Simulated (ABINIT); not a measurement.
# AgBr (Fm-3m): G0W0 with and without spin-orbit coupling, part 2 of 2

Aim: spinor G0W0 for AgBr (Fm-3m) beside the scalar-relativistic result.

ABINIT 10.8.3; PBE and many-body steps on it, plane waves. Known limits of the many-body steps: not at the basis limit; screening head approximate; d shell near the gap, gap tends to lie low; no spin-orbit coupling in some runs; coarse k mesh.

So far. Step 4 (Scalar-relativistic): The gap on the mesh goes from 0.67 eV to 1.59 eV, a correction of +0.92 eV. Step 5 (Empty states on the mesh, 4×4×4 mesh, 228 bands): On this mesh the gap is 0.588 eV.

The database entry behind the starting cell differs from later determinations by our own check (about 0.6 % short of the room-temperature cell), so it need not match the best structure at ambient conditions.

### 7. With spin-orbit coupling

This step: G0W0 on PBE with spin-orbit coupling, plane waves, norm-conserving pseudopotentials.

Input file run.abi:

```
acell 3*1.0 Angstrom
rprim 
  -0.000000000000 2.870150000000 2.870150000000
  2.870150000000 0.000000000000 2.870150000000
  2.870150000000 2.870150000000 0.000000000000
ntypat 2
znucl 47 35
natom 2
typat 1 2
xred 
  0.000000000000 0.000000000000 0.000000000000
  0.500000000000 0.500000000000 0.500000000000
pp_dirpath "pseudos"
pseudos "Ag.upf, Br.upf"
ecut 37
nspinor 2
ngkpt 4 4 4
nshiftk 1
shiftk 0 0 0
kptopt 1
chksymbreak 0
istwfk *1
occopt 1
irdwfk 1
optdriver 4
nband 208
gwcalctyp 0
ecutsigx 37
symsigma 0
nkptgw 2
kptgw 
  0.5000000000 0.0000000000 0.0000000000
  0.0000000000 0.0000000000 0.0000000000
bdgw 
  23 30
  23 32
ecuteps 5.5
irdscr 1
ppmodel 1
indata_prefix "in"
outdata_prefix "out"
tmpdata_prefix "tmp"
```

Command:

```console
> OMP_NUM_THREADS=1 mpirun -n 4 abinit run.abi > log
```

Numbers of over 12 decimals in the logs are rounded to 6 here.

The program printed:

```text
.Version 10.8.3 of ABINIT. v10.8.2 released Aug 2026.

 Symmetries : space group Fm -3 m (#225); Bravais cF (face-center cubic)
[... echo of the input left out ...]
== DATASET  1 ==================================================================
-   mpi_nproc: 4, omp_nthreads: 1 (-1 if OMP is not activated)

--- !DatasetInfo
iteration_state: {dtset: 1, }
dimensions: {natom: 2, nkpt: 8, mband: 208, nsppol: 1, nspinor: 2, nspden: 1, mpw: 3479, }
cutoff_energies: {ecut:  37.0, pawecutdg:  -1.0, }
electrons: {nelect:   2.60000000E+01, charge:   0.00000000E+00, occopt:   1.00000000E+00, tsmear:   1.00000000E-02, }

 SIGMA: Calculation of the GW corrections

 Based on a program developped by R.W. Godby, V. Olevano, G. Onida, and L. Reining.
 Incorporated in ABINIT by V. Olevano, G.-M. Rignanese, and M. Torrent.
.Using double precision arithmetic ; gwpc =  8

[... cell and pseudopotentials left out ...]
--------------------------------------------------------------------------------

 ==== K-mesh for the wavefunctions ====
 Number of points in the irreducible wedge :     8
[... list of points left out ...]
 Together with 48 symmetry operations and time-reversal symmetry
 yields    64 points in the full Brillouin Zone.

 ==== Q-mesh for screening function ====
 Number of points in the irreducible wedge :     8
[... list of points left out ...]
 Together with 48 symmetry operations and time-reversal symmetry
 yields    64 points in the full Brillouin Zone.

 vcoul_init : cutoff-mode = AUXILIARY_FUNCTION
 q-points for optical limit:   1
     1)      0.000010    0.000020    0.000030
 setmesh: FFT mesh size selected  =    45x   45x   45
          total number of points  =        91125

 Number of electrons calculated from density =   26.0000; Expected =   26.0000
[...]
number of omega for Sigma on real axis              0
 max omega for Sigma on real axis  [eV]           0.00
 zcut for avoiding poles [eV]                     0.10

 EPSILON^-1 parameters (SCR file):
 dimension of the eps^-1 matrix on file            181
 dimension of the eps^-1 matrix used               181
 number of plane-waves for wavefunctions          3479
 number of bands                                   208
 number of q-points in IBZ                           8
 number of frequencies                               2
 number of real frequencies                          1
 number of imag frequencies                          1

 matrix elements of self-energy operator (all in [eV])

 Perturbative Calculation

--- !SelfEnergy_ee
iteration_state: {dtset: 1, }
kpoint     : [   0.500,    0.000,    0.000, ]
spin       : 1
KS_gap     :    3.644
QP_gap     :    4.383
Delta_QP_KS:    0.740
data: !SigmaeeData |
     Band     E0 <VxcDFT>   SigX SigC(E0)      Z dSigC/dE  Sig(E)    E-E0       E
       23   4.847 -20.174 -24.532   3.610   0.798  -0.253 -20.771  -0.597   4.250
       24   4.847 -20.174 -24.532   3.610   0.798  -0.253 -20.771  -0.597   4.250
       25   4.992 -19.541 -23.691   3.391   0.800  -0.251 -20.148  -0.607   4.385
[...]
--- !SelfEnergy_ee
iteration_state: {dtset: 1, }
kpoint     : [   0.000,    0.000,    0.000, ]
spin       : 1
KS_gap     :    2.426
QP_gap     :    3.544
Delta_QP_KS:    1.118
data: !SigmaeeData |
     Band     E0 <VxcDFT>   SigX SigC(E0)      Z dSigC/dE  Sig(E)    E-E0       E
[...]
31  14.804 -11.395  -6.512  -4.305   0.820  -0.220 -10.921   0.474  15.279
       32  14.804 -11.395  -6.513  -4.304   0.820  -0.220 -10.922   0.473  15.278

== END DATASET(S) ==============================================================
================================================================================

 -outvars: echo values of variables after computation  --------
           etotal      0.0000000000E+00
            nband         208
             nkpt           8
          spgroup         225
 [... the other variables as echoed above ...]

 Calculation completed.
```

It took 4.4 min on 4 MPI ranks of Arm Neoverse V1, shared host; peak memory 2.1 GiB; 18 min of CPU time.

This step gave:

| Quantity | Value |
| --- | --- |
| G0W0 gap on the points computed | 1.504 eV |
| starting gap on the mesh | 0.5878 eV |
| k of the valence top | 0.5, 0, 0 |
| k of the conduction bottom | 0, 0, 0 |
| Z at the valence top | 0.8 |
| Z at the conduction bottom | 0.826 |
| least direct G0W0 gap on the computed points | 3.54 eV |

Against G0W0 in ABINIT (4×4×4 mesh, 104 bands, screening to 149.7 eV, Godby-Needs plasmon pole), the gap moves by −0.086 eV.

### 8. Side by side

Times are wall times on 4 MPI ranks of Arm Neoverse V1, shared host, good to a factor of about two. A run's time includes the screening step that it read.

```
                     run   mesh  bands  screening cutoff (eV)  DFT gap (eV)  gap on the mesh (eV)  direct (eV)  ε∞ used     time
     scalar-relativistic  4×4×4    104                  149.7         0.672                 1.590        3.720     6.80     35 s
with spin-orbit coupling  4×4×4    208                  149.7         0.588                 1.504        3.540     6.86  8.5 min
```

### 9. Summary of results

```yaml
scalar_relativistic: 1.590 eV
with_spin_orbit_coupling: 1.504 eV
known_limits: not at the basis limit; screening head approximate; d shell near the gap, gap tends to lie low; no spin-orbit coupling in some runs; coarse k mesh
```

What this shows: With spin-orbit coupling: −0.086 eV against scalar-relativistic, −0.084 eV of it in the start. Bands and cutoff are finite, so the gap is not at the basis limit. The miss can reach some tenths of an eV and take either sign; the mesh is an error of its own. In the G0W0 runs levels were corrected at 2 k points alone, so a gap called «on the mesh» is the least over those, and an edge elsewhere would be missed. The 4×4×4 mesh is coarse for this cell, which bears on the long-range parts of exchange and screening. The long-wavelength limit of the screening leaves out the non-local commutator, which shifts ε∞. A d shell, filled or nearly so, lies near the gap. One-shot GW converges very slowly in bands there, not always from below, and on a semilocal start the gap tends to come out low; starts rich in exact exchange can overshoot instead.

[Paths, hosts, dates, memory and timing lines, banners, echoed tables and standing remarks are left out of the program output.]

[Logs are printed without paths, hosts, clocks, repeated set-up lines and the standing remarks that a program may print on its own settings, such as how far it seeks lower states.]

[Runs of the session that timed out or met a known fault of the program may be left out.]

[Hosts, paths, dates, database ids (printed as entryN), source tags and the programs' standing remarks are cut or masked in the printed files.]

[G0W0 gaps are taken among the corrected bands and points alone; a level outside them can change the order at an edge.]

[Where the unnamed code stands beside ABINIT at settings called matched, ABINIT's density can come from a denser mesh and the files from another edition; pairs whose starting gaps differed by over 0.03 eV were left out, so agreement reads better than it is.]
